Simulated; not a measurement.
# SnSe2 (layers cut from the bulk crystal): the gap up the ladder of methods

Wanted: a ladder of band gaps for SnSe2 (layers cut from the bulk crystal), from density functionals to G0W0.

Main program and level: unnamed code; density functionals, hybrids and G0W0, plane waves, PAW.

### Step 1. The starting structure

The cell holds 6 atoms: 4 Se and 2 Sn. Its edges and angles: a = 3.837 Å, b = 3.837 Å, c = 41.600 Å, α = 90.0°, β = 90.0°, γ = 120.0°. It derives from SnSe2. Regions: layer 1, 3 atoms (2 Se and 1 Sn); layer 2, 3 atoms (2 Se and 1 Sn). Vacuum lies along c.

The structure was relaxed with PBE-D3(BJ). At the settings of the band run the largest force is still 0.10 eV/Å. The runs that relaxed it are not among those shown. The Coulomb interaction is cut off across the vacuum.

The logs state that the PAW files were generated under PBE.

### Step 2. PBE on the 6×6×1 mesh

Levels along a band path and on the mesh show where this functional puts the band edges.

This step: DFT, PBE, plane waves, PAW; PAW set soft_1.

The input, input.yaml:

```yaml
crystal:
  lattice:
    - [3.8365779286, 0.0, 0.0]
    - [-1.9182889643, 3.3225739498, 0.0]
    - [0.0, 0.0, 41.6]
  atoms:
    - { symbol: Se, position: [0.3333333333, 0.6666666667, 0.3897155451] }
    - { symbol: Sn, position: [0.0, 0.0, 0.4280343979] }
    - { symbol: Se, position: [0.6666666667, 0.3333333333, 0.4663695837] }
    - { symbol: Se, position: [0.3333333333, 0.6666666667, 0.5336304163] }
    - { symbol: Sn, position: [0.0, 0.0, 0.5719656021] }
    - { symbol: Se, position: [0.6666666667, 0.3333333333, 0.6102844549] }
  periodic: [true, true, false]
kpoints:
  mp_grid: { grid: [6, 6, 1] }
  band_path:
    path:
      - [0, 0, 0]
      - [0.5, 0, 0]
      - [0.3333333333333, 0.3333333333333, 0]
      - [0, 0, 0]
    npoints: 10
hamiltonian:
  xc: pbe
  pseudopotentials: { kind: paw, paw: { folder: soft_1 } }
scf:
  occupations: { method: fermi_dirac, width: 0.02 }
  n_extra_bands: 6
output:
  eigenvalues: true
  forces: true
  stress: true
  write_density: true
  write_potential: true
  elf: true
  volumetric_format: npy
```

Command:

```bash
> dft run input.yaml --threads 2 --pin off --max-ram 92160MiB --backend cuda --events-out ev --progress --plain --runs-dir out --devices 1 --max-vram 13GiB
```

Numbers of over 12 decimals in the logs are rounded to 6 here.

Log:

```text
scf.n_extra_bands = 6 over 46 filled bands (N_el = 92.0): the run solves 52 bands
GPUs: using 1 of 1 available (devices: 1).
Engine: dft, x86_64-unknown-linux-gnu
Pseudopotentials: kind: paw
Pseudopotential: Se, paw, valence charge 16, recommended cutoff 420 eV (normal), soft_1/Se.paw
Pseudopotential: Sn, paw, valence charge 14, recommended cutoff 420 eV (normal), soft_1/Sn.paw
Functional definition: PBE
  parameter kappa = 0.804
  parameter beta = 0.066725
  exchange = pbe_x(kappa = kappa, mu = beta*pi^2/3)
  correlation = pbe_c(beta = beta)
device memory: the entry about to start is reckoned to put 4.3 GiB on a device that reports 58.3 GiB free (of which the cap on the GPU budget leaves the run 13.0 GiB)
GPU FFT provider: cuFFT
GPU libraries: cuBLAS 13.8.2, cuFFT 12.4.0, cuSOLVER 12.3.4
Crystal: 6 atoms, lattice volume = 530.288 Å³
Basis set: ecut = 420 eV, 10375 PW (Γ), exchange–correlation on 54×54×576 points (8 copies of the dense FFT grid, shifted against one another)
Bands: 52, of which v1, the nominal top of the filled ones, is band 46 counted from 1 (45 counted from 0)
Symmetry: 12 space group operations
Space group: P-3m1 (ITA 164), of the structure as read, at distance tolerance 8.1e-5 Å
k-points: 7 of 36
Non-local potential: Se, projectors of the file, l = 0: 2, l = 1: 2, l = 2: 3, l = 3: 1
Non-local potential: Sn, projectors of the file, l = 0: 2, l = 1: 2, l = 2: 2, l = 3: 1
PAW form: soft (Blöchl's): semilocal exchange-correlation on the pseudo side does not see the compensation charge
PAW one-centre angular grid: Se, 590 points (default); XC on 64 Gauss nodes
PAW one-centre angular grid: Sn, 590 points (default); XC on 64 Gauss nodes
Initial density: superposition of atomic densities (neutral atoms: chi_scale 0, normalization atom)
Initial wavefunctions: pseudopotential atomic-orbital guess
GPU buffer pool allocated for 209952 grid points (all kernels)
GPU transforms: local potential and band sums: pruned to the plane-wave sphere, on 25×25×288
Functional: x = pbe(κ = 0.804, μ = 0.219515), c = pbe(β = 0.066725)
iter 1 solved again at ethr=2.18e-3 eV; its pass at ethr=3.10e-3 eV (dr2=2.01e0 eV) is discarded
SCF iter   1: F=—  HF=-33927.421447 eV  |F-HF|=—  |Δ(HF+E_count)|=         —  Δρ=1.60e-2  dr2=2.02e0  ethr=2.18e-3  ⟨swp⟩=1.7  Hψ=2385  notcnv=0
preconditioner: auto → Resta (q_TF=auto, 2.038 Å⁻¹)  ε∞=1.6  [insulator: Δε(μ)=0.971 eV  Ē_g=14.680 eV  σ=0.020 eV  W_gap=1.00  n_scr=92 (ndim 8)  ℏωp=11.6 eV  f_vac=0.695  D(μ)=0.00/eV (n_scr^D=0)  ε∞_Penn≈1.6  vacuum switching on, ρ_ref=1.6e-2 e/Å³]
SCF iter   2: F=—  HF=-33926.911924 eV  |F-HF|=—  |Δ(HF+E_count)|=   5.10e-1  Δρ=7.05e-3  dr2=2.64e-1  ethr=2.18e-3  ⟨swp⟩=4.4  Hψ=699  notcnv=0
SCF iter   3: F=—  HF=-33926.884031 eV  |F-HF|=—  |Δ(HF+E_count)|=   2.79e-2  Δρ=3.59e-3  dr2=6.33e-2  ethr=2.87e-4  ⟨swp⟩=3.9  Hψ=642  notcnv=0  defer=12
SCF iter   4: F=—  HF=-33926.892722 eV  |F-HF|=—  |Δ(HF+E_count)|=   8.69e-3  Δρ=1.46e-3  dr2=1.00e-1  ethr=6.88e-5  ⟨swp⟩=4.0  Hψ=600  notcnv=0  defer=12
SCF iter   5: F=—  HF=-33926.885053 eV  |F-HF|=—  |Δ(HF+E_count)|=   7.67e-3  Δρ=7.98e-4  dr2=2.01e-2  ethr=6.88e-5  ⟨swp⟩=3.7  Hψ=495  notcnv=0  defer=12
SCF iter   6: F=—  HF=-33926.883591 eV  |F-HF|=—  |Δ(HF+E_count)|=   1.46e-3  Δρ=2.64e-4  dr2=1.03e-3  ethr=2.18e-5  ⟨swp⟩=2.7  Hψ=523  notcnv=0  defer=12
SCF iter   7: F=—  HF=-33926.883438 eV  |F-HF|=—  |Δ(HF+E_count)|=   1.53e-4  Δρ=6.36e-5  dr2=7.49e-5  ethr=1.12e-6  ⟨swp⟩=2.6  Hψ=531  notcnv=0  defer=12
SCF iter   8: F=—  HF=-33926.883728 eV  |F-HF|=—  |Δ(HF+E_count)|=   2.90e-4  Δρ=1.62e-5  dr2=2.67e-6  ethr=8.15e-8  ⟨swp⟩=2.9  Hψ=582  notcnv=0  defer=12
SCF iter   9: F=—  HF=-33926.883729 eV  |F-HF|=—  |Δ(HF+E_count)|=   9.01e-7  Δρ=4.53e-6  dr2=1.24e-7  ethr=2.90e-9  ⟨swp⟩=3.3  Hψ=626  notcnv=0  defer=12
SCF iter  10: F=-33926.883729 eV  HF=-33926.883729 eV  |F-HF|=9.68e-9  |Δ(HF+E_count)|=   1.35e-8  Δρ=1.18e-6  dr2=1.53e-8  ethr=1.09e-10  ⟨swp⟩=23.6  Hψ=3699  notcnv=0
SCF 1 converged in 10 iterations: F = -33926.883729 eV  dr2 = 1.53e-8
[...]
device memory: the entry about to start is reckoned to put 3.0 GiB on a device that reports 57.5 GiB free (of which the cap on the GPU budget leaves the run 13.0 GiB)
NSCF: frozen V_eff on 31 k-points
SCF converged after 10 iterations
Free energy (F): -33926.883729 eV
Harris-Foulkes:  -33926.883729 eV  (|F-HF|=9.68e-9)
Internal energy: -33926.883729 eV  (E = F + TS)
E sigma→0 (E₀):  -33926.883729 eV
Entropy (-TS):   -0.000000 eV (-0.000 meV/atom)
Fermi energy:    -5.599694 eV
--- Per-component energies (eV) ---
  E_band       = -3000.679124
  E_kinetic    = 779.003538
  E_local      = -408863.967272  (includes V_loc(G=0)·N_el)
  E_nonlocal   = -1127.216128
  E_hartree    = 204068.927490
  E_xc         = -590.564481
  E_vxc        = -520.210864  (∫ρ·V_xc dr)
  E_paw        = -17263.454258  (= ΣΔE_a)
  E_vpaw       = -1406.108233  (= ΣTr[D̂ρ^β])
  E_aug_tail   = -0.000924  (compensation charges beyond the density's cutoff)
  E_ewald      = 189070.388306
  E_smearing   = -0.000000  (= −TS)
  E_closure    = -0.000000  (closes the sum)
  Σ components = -33926.883729   (vs F -33926.883729, Δ=0.00e0)
--- Forces (eV/Å), atoms counted from 1 ---
  atom   1  Se    -0.00000000     0.00000000    -0.09690230
  atom   2  Sn    -0.00000000    -0.00000000    -0.06438861
  atom   3  Se    -0.00000000    -0.00000000    -0.02224425
  atom   4  Se    -0.00000000     0.00000000     0.02224425
  atom   5  Sn     0.00000000     0.00000000     0.06438861
  atom   6  Se     0.00000000    -0.00000000     0.09690230
  max |Σ_I F_I| component: 1.16e-18 eV/Å
--- 2D stress c σ (N/m, compression-positive) ---
        2.451875       0.000000       0.000000
       -0.000000       2.451875       0.000000
        0.000000       0.000000       0.000000
  P = ½ c Tr σ = 2.4519 N/m
--- Band table (eV; the first three rows and the last of 7) ---
  k-point 0: bands = [... 42 lower, -6.1574, -6.1574, -6.0381, -6.0381, -4.6759, -3.7915, -2.9135, -2.8038, ... 2 higher]
  k-point 1: bands = [... 42 lower, -7.0804, -6.2157, -6.1362, -5.9380, -3.9309, -3.6330, -2.2108, -1.8439, ... 2 higher]
  k-point 2: bands = [... 42 lower, -6.9738, -6.4568, -6.3872, -6.1011, -4.8491, -4.4757, -1.9233, -1.6761, ... 2 higher]
  k-point 6: bands = [... 42 lower, -7.2644, -7.2644, -6.4774, -6.4774, -4.5957, -3.8557, -1.1440, -1.1440, ... 2 higher]
```

It took 9.2 s on 1 × NVIDIA H100 80GB HBM3 (shared by 6 runs) with 2 threads of AMD EPYC 7R13 (Zen 3), shared host; peak memory 1.1 GiB.

The column dr2 measures how far the density is from self-consistency, as an energy; F and HF (Harris–Foulkes) agree once it is small.

This step gave:

```yaml
filled_bands: 46
gap: 0.6591 eV
valence_top_at: k = (0.150, 0.000, 0.000)
conduction_bottom_at: M
least_direct_gap: 0.9340 eV
cell_height: 41.60 Å
thickness_between_outer_atoms: 9.176 Å
ionisation_potential_top_face: 5.934 eV
electron_affinity_top_face: 5.275 eV
```

Over mesh and path the gap is 0.659 eV, from k = (0.150, 0.000, 0.000) to k = (0.500, 0.000, 0.000). The least direct gap found is 0.934 eV, at k = (0.500, 0.000, 0.000).

### Step 3. PBE+SOC on the 6×6×1 mesh

This run has two-component orbitals with spin-orbit coupling.

This step: DFT, PBE with spin-orbit coupling, plane waves, PAW; PAW set soft_1.

input.yaml, the sections that differ from step 2:

```yaml
kpoints:
  mp_grid: { grid: [6, 6, 1] }
  band_path:
    path:
      - [0.0, 0.0, 0.0]
      - [0.5, 0.0, 0.0]
      - [0.3333333333, 0.3333333333, 0.0]
      - [0.15, 0.0, 0.0]
    npoints: 1
hamiltonian:
  xc: pbe
  pseudopotentials: { kind: paw_fr, paw: { folder: soft_1 } }
scf:
  occupations: { method: fermi_dirac, width: 0.02 }
  n_extra_bands: 12
magnetization:
  noncollinear: true
  spin_orbit: true
# crystal, output: as in step 2
```

Log:

```text
[...]
GPUs: using 1 of 1 available (devices: 1).
[...]
non-collinear run that drives no moment, with spin-orbit: no starting moment large enough to seed its density (crystal.atoms[].spin), no starting occupations that ask for one, no magnetisation constraint and no magnetic field, so the semilocal B_xc is pinned to zero
[...]
GPU FFT provider: cuFFT
GPU libraries: cuBLAS 13.8.2, cuFFT 12.4.0, cuSOLVER 12.3.4
Crystal: 6 atoms, lattice volume = 530.288 Å³
Basis set: ecut = 420 eV, 10375 PW (Γ), exchange–correlation on 54×54×576 points (8 copies of the dense FFT grid, shifted against one another)
Bands: 104, of which v1, the nominal top of the filled ones, is band 92 counted from 1 (91 counted from 0)
Symmetry: 12 space group operations + 12 with time reversal
[...]
k-points: 7 of 36
[...]
atom   2  Sn    -0.00000000    -0.00000000    -0.06397172
  atom   3  Se     0.00000000    -0.00000000    -0.01806762
  atom   4  Se     0.00000000     0.00000000     0.01806762
  atom   5  Sn     0.00000000     0.00000000     0.06397172
  atom   6  Se     0.00000000    -0.00000000     0.10185784
  max |Σ_I F_I| component: 1.39e-17 eV/Å
--- 2D stress c σ (N/m, compression-positive) ---
        2.505350       0.000000       0.000000
       -0.000000       2.505350       0.000000
        0.000000       0.000000       0.000000
  P = ½ c Tr σ = 2.5054 N/m
--- Band table (eV; the first three rows and the last of 7) ---
  k-point 0: bands = [... 88 lower, -6.0193, -6.0193, -5.9006, -5.9006, -4.6578, -4.6578, -3.7761, -3.7761, ... 8 higher]
  k-point 1: bands = [... 88 lower, -6.1196, -6.1196, -5.9022, -5.9022, -3.9267, -3.9267, -3.6257, -3.6257, ... 8 higher]
  k-point 2: bands = [... 88 lower, -6.3563, -6.3563, -6.0717, -6.0717, -4.8365, -4.8365, -4.4647, -4.4647, ... 8 higher]
  k-point 6: bands = [... 88 lower, -6.5170, -6.5170, -6.4348, -6.4348, -4.5891, -4.5891, -3.8492, -3.8492, ... 8 higher]
[key lines of the parts left out:]
SCF converged after 11 iterations
Magnetization: |M| = 0.0000 μB,  M = (+0.0000, +0.0000, +0.0000) μB
Free energy (F): -33931.829721 eV
Fermi energy:    -5.571065 eV
```

It took 9.7 s on 1 × NVIDIA H100 80GB HBM3 (shared by 6 runs) with 2 threads; peak memory 1.5 GiB.

This step gave:

- gap: 0.6435 eV
- valence top at: Γ
- conduction bottom at: M
- least direct gap: 0.9413 eV
- cell height: 41.60 Å
- thickness between outer atoms: 9.176 Å
- ionisation potential (top face): 5.901 eV
- electron affinity (top face): 5.257 eV

Over mesh and listed points the gap is 0.643 eV, from k = Γ to k = (0.500, 0.000, 0.000). The least direct gap found is 0.941 eV, at k = (0.500, 0.000, 0.000). PBE+SOC against PBE: 0.643 − 0.659 = −0.016 eV. Mesh, set of files and cutoff are the same, but the valence top lies at another k point, so this need not be the shift of one pair of states. The spin-orbit run sees mesh and listed points alone, so its gap is an upper bound: the coupling can move an edge off these points, and the change over the zone, its sign included where it is small, is not known.

### Step 4. HSE06 on the 6×6×1 mesh

HSE06 mixes in a quarter of exact exchange at short range.

This step: DFT, HSE06, plane waves, PAW; PAW set soft_1.

input.yaml, the sections that differ from step 3:

```yaml
hamiltonian:
  xc: hse06
  pseudopotentials: { kind: paw, paw: { folder: soft_1 } }
scf:
  occupations: { method: fixed }
  n_extra_bands: 6
output:
  eigenvalues: true
# crystal, kpoints: as in step 3
# magnetization: removed
```

Log:

```text
[...]
GPUs: using 1 of 1 available (devices: 1).
[...]
davidson cushion auto → on  (no smearing: the cushion is to keep the highest requested band from converging to the state above it; pin scf.eigensolver.cushion to override)
[...]
GPU FFT provider: cuFFT
GPU libraries: cuBLAS 13.8.2, cuFFT 12.4.0, cuSOLVER 12.3.4
Crystal: 6 atoms, lattice volume = 530.288 Å³
Basis set: ecut = 420 eV, 10375 PW (Γ)
[...]
k-point 0: bands = [... 42 lower, -6.7112, -6.7112, -6.5802, -6.5802, -4.4888, -3.5838, -2.6494, -2.5456, ... 2 higher]
  k-point 1: bands = [... 42 lower, -7.7383, -6.7933, -6.6878, -6.4727, -3.7338, -3.4047, -1.9130, -1.5241, ... 2 higher]
  k-point 2: bands = [... 42 lower, -7.6374, -7.0458, -6.9630, -6.6527, -4.7386, -4.3284, -1.6064, -1.3738, ... 2 higher]
  k-point 6: bands = [... 42 lower, -7.9382, -7.9382, -7.0804, -7.0804, -4.4466, -3.6225, -0.7913, -0.7913, ... 2 higher]
  the weakly bound empty levels are not read free of the cell's end (exact_exchange)
[key lines of the parts left out:]
Free energy (F): -33941.109282 eV
Fermi energy:    -6.472651 eV
```

It took 49 s on 1 × NVIDIA H100 80GB HBM3 (shared by 6 runs) with 2 threads; peak memory 1.7 GiB; 69 s of CPU time.

Numbers from this step:

- gap: 1.286 eV
- valence top at: k = (0.150, 0.000, 0.000)
- conduction bottom at: M
- least direct gap: 1.590 eV
- ionisation potential (top face): 6.469 eV
- electron affinity (top face): 5.183 eV
- exact-exchange fraction: 0.25

Over mesh and listed points the gap is 1.286 eV, from k = (0.150, 0.000, 0.000) to k = (0.500, 0.000, 0.000). The least direct gap found is 1.590 eV, at k = (0.500, 0.000, 0.000). On the 6×6×1 mesh alone the same run gives 1.289 eV, so that mesh misses an edge of HSE06: 1.289 − 1.286 = +0.003 eV. HSE06 against PBE: 1.286 − 0.659 = +0.627 eV, with the same mesh, files and cutoff, and both edges at the same k points.

### Step 5. G0W0@PBE, 6×6×1 mesh, 631 empty bands, screening to 65 eV, PAW set soft_1 files

G0W0 replaces the xc potential by a self-energy built once from the orbitals of the start. Levels are corrected in the window of bands that the input names, at points of the mesh.

This step: G0W0 on PBE, plane waves, PAW; PAW set soft_1.

input.yaml, as its differences from that of step 4:

```diff
@@ -15,11 +15,4 @@
   mp_grid: { grid: [6, 6, 1] }
-  band_path:
-    path:
-      - [0.0, 0.0, 0.0]
-      - [0.5, 0.0, 0.0]
-      - [0.3333333333, 0.3333333333, 0.0]
-      - [0.15, 0.0, 0.0]
-    npoints: 1
 hamiltonian:
-  xc: hse06
+  xc: pbe
   pseudopotentials: { kind: paw, paw: { folder: soft_1 } }
@@ -27,4 +20,8 @@
   occupations: { method: fixed }
-  n_extra_bands: 6
-output:
-  eigenvalues: true
+  convergence: { dr2_threshold: 1.0e-10 }
+gw:
+  n_empty_bands: 631
+  ecut_chi: 65.0
+  qp_bands: [v2, c2]
+  qp_kpoints: band_edges
+  screening: { model: contour_deformation }
```

Log:

```text
GPUs: using 1 of 1 available (devices: 1).
[...]
GPU FFT provider: cuFFT
GPU libraries: cuBLAS 13.8.2, cuFFT 12.4.0, cuSOLVER 12.3.4
Crystal: 6 atoms, lattice volume = 530.288 Å³
Basis set: ecut = 420 eV, 10375 PW (Γ)
Bands: 56, of which v1, the nominal top of the filled ones, is band 46 counted from 1 (45 counted from 0)
Symmetry: 12 space group operations
[...]
k-points: 7 of 36
[...]
1    48     -3.6328   -12.0133    -3.1620   -15.6912  0.7203    -3.1065    -3.1169  root
[...]
6    45     -6.4773   -17.0485     1.9571   -14.7487  0.7008    -6.8258    -6.8200  root
     6    46     -6.4773   -17.0485     1.9571   -14.7487  0.7008    -6.8258    -6.8200  root
     6    47     -4.5956   -10.8646    -2.8819   -14.1609  0.7340    -4.1752    -4.1812  root
     6    48     -3.8556   -11.4770    -3.2876   -15.2629  0.7102    -3.3430    -3.3573  root
[key lines of the parts left out:]
SCF converged after 14 iterations
Free energy (F): -33926.883708 eV
Fermi energy:    -5.937835 eV
```

Run time: 48 s. Hardware: 1 × NVIDIA H100 80GB HBM3 (shared by 6 runs) with 2 threads; peak memory 2.8 GiB; 74 s of CPU time.

This step gave:

```
bands summed                                    : 677
plane waves in the screening matrix             : 673
G0W0 gap over the corrected points              : 1.310 eV
k of the valence top                            : 0, 0.1667, 0
k of the conduction bottom                      : 0, -0.5, 0
starting gap on the mesh                        : 0.6626 eV
Z at the valence top                            : 0.7150
Z at the conduction bottom                      : 0.7407
least direct G0W0 gap over the corrected points : 1.608 eV
```

Over all 7 irreducible mesh points the G0W0 gap is 1.310 eV, from k = (0.000, 0.167, 0.000) to k = (0.000, -0.500, 0.000). The PBE gap of this run on the mesh is 0.663 eV. The two states that bound the G0W0 gap lie that far apart at the start, so the correction of the gap is 1.310 − 0.663 = +0.647 eV.

(Continued in part 2 of 2.)

[Paths, hosts, dates, memory and timing lines, banners, echoed tables and standing remarks are left out of the program output.]

[Logs are printed without paths, hosts, clocks, repeated set-up lines and the standing remarks that a program may print on its own settings, such as how far it seeks lower states.]

[Runs of the session that timed out or met a known fault of the program may be left out.]

[Cells called generated may have been cut or substituted from an entry of the Crystallography Open Database or the Materials Project.]

[Hosts, paths, dates, database ids (printed as entryN), source tags and the programs' standing remarks are cut or masked in the printed files.]
